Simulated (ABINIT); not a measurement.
TiO2 (Rutile), treated twice.

```
Ti O
1.0
     4.59220    0.00000    0.00000
     0.00000    4.59220    0.00000
     0.00000    0.00000    2.95740
Ti O
2 4
Direct
  0.00000 0.00000 0.00000
  0.50000 0.50000 0.50000
  0.30496 0.30496 0.00000
  0.19504 0.80496 0.50000
  0.69504 0.69504 0.00000
  0.80496 0.19504 0.50000
```

The cell and positions come from the Crystallography Open Database and are kept as given unless a step says otherwise.

The first (ABINIT, G0W0 on PBE, norm-conserving files, 2×2×4 mesh, 157 bands, screening to 130.6 eV, Godby-Needs plasmon pole) moved the gap on the mesh from 1.92 eV to 3.22 eV.

Question: What gap does the second give (ABINIT, G0W0 on PBE, norm-conserving files, 2×2×4 mesh, 157 bands, screening to 130.6 eV, contour deformation)?

3.24 eV, that is +0.02 eV from the first. These two treatments agree here; that need not hold for other pole counts or grids.

The 2×2×4 mesh is coarse for this cell, which bears on the long-range parts of exchange and screening.

Measured cost of this study's runs, whether or not they are used above (ABINIT, PBE, TiO2, 6 atoms, cutoff 38 Ha), all on 8 MPI ranks of Arm Neoverse V2, shared host:

| run | k-mesh | bands | screening cutoff | frequencies | wall time |
| --- | --- | --- | --- | --- | --- |
| SCF | 4×4×8 | – | – | – | 29 s |
| states at fixed density | 2×2×4 | 165 | – | – | 1.9 min |
| screening | 2×2×4 | 157 | 4.8 Ha | plasmon pole | 29 s |
| G0W0 self-energy | 2×2×4 | 157 | 4.8 Ha | plasmon pole | 70 s |
| screening | 2×2×4 | 157 | 4.8 Ha | – | 81 s |
| G0W0 self-energy | 2×2×4 | 157 | 4.8 Ha | contour deformation | 47 s |

Each time is that of one step. Some steps read the files of earlier runs, which need not all be listed here.

[Paths, hosts, dates, memory and timing lines, banners, echoed tables and standing remarks are left out of the program output.]

[Logs are printed without paths, hosts, clocks, repeated set-up lines and the standing remarks that a program may print on its own settings, such as how far it seeks lower states.]

[Runs of the session that timed out or met a known fault of the program may be left out.]

[Hosts, paths, dates, database ids (printed as entryN), source tags and the programs' standing remarks are cut or masked in the printed files.]

[G0W0 gaps are taken among the corrected bands and points alone; a level outside them can change the order at an edge.]

[Where the unnamed code stands beside ABINIT at settings called matched, ABINIT's density can come from a denser mesh and the files from another edition; pairs whose starting gaps differed by over 0.03 eV were left out, so agreement reads better than it is.]
